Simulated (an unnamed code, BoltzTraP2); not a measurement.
## How the level of theory moves the band edges of Bi2Se3: cost of one run

unnamed code; DFT PBE, spin-orbit coupling, plane waves, PAW. The cell holds 5 atoms.

Input file input.yaml:

```yaml
crystal:
  lattice:
    - [2.0714999284, 1.1959810413, 9.545333]
    - [-2.0714999284, 1.1959810413, 9.545333]
    - [0.0, -2.3919620826, 9.545333]
  atoms:
    - { symbol: Bi, position: [0.4000915469, 0.4000915469, 0.4000915469] }
    - { symbol: Bi, position: [0.5999084531, 0.5999084531, 0.5999084531] }
    - { symbol: Se, position: [1.0, 0.0, 0.0] }
    - { symbol: Se, position: [0.2120380909, 0.2120380909, 0.2120380909] }
    - { symbol: Se, position: [0.7879619091, 0.7879619091, 0.7879619091] }
kpoints:
  mp_grid: { grid: [12, 12, 12] }
hamiltonian:
  xc: pbe
  pseudopotentials: { kind: paw_fr }
scf:
  occupations: { method: gaussian, width: 0.01 }
output:
  forces: true
  stress: true
  eigenvalues: true
  populations: true
magnetization:
  noncollinear: true
  spin_orbit: true
```

The run is started by

```bash
dft run input.yaml --threads 4 --pin off --max-ram 16384MiB --backend cpu --events-out ev --progress --plain --runs-dir out
```

The cutoff in use is 420 eV. For reference, a run of the same kind (5 atoms, 189 k-points, 47 bands and 2,743 plane waves; 7 SCF cycles) took 20 s and 1 GiB on the same hardware.

Q: Estimate wall time and peak memory on 4 threads of Arm Neoverse V2, shared host.

A cutoff of 420 eV is a sphere of radius 10.5 Å⁻¹, so a cell of 142 Å³ holds about V·G³/6π² = 2,773 plane waves. Symmetry cuts the 12×12×12 mesh from 1728 to 189 points. The run has 189 k-points, 94 bands, 2,743 plane waves and two-component spinors. Taking the work of a cycle as k-points × spins × bands × plane waves, that is 4 times the reference, or 81 s at the reference's 7 cycles. The run needed 9 SCF cycles, which makes it about 1.7 min. One copy of the wavefunctions takes 1.5 GiB at 16 bytes a coefficient, against 0.36 GiB in the reference; grids, projectors and work arrays come on top. Measured: about 2.2 min, with a peak of 3.4 GiB. The estimate holds within 25 %.

[Launcher and loader lines and one remark on files are left out of these logs.]

[Logs are printed without paths, hosts, clocks, repeated set-up lines and the standing remarks that a program may print on its own settings, such as how far it seeks lower states.]

[Hosts, paths, dates, database ids (printed as entryN), source tags and the programs' standing remarks are cut or masked in the printed files.]
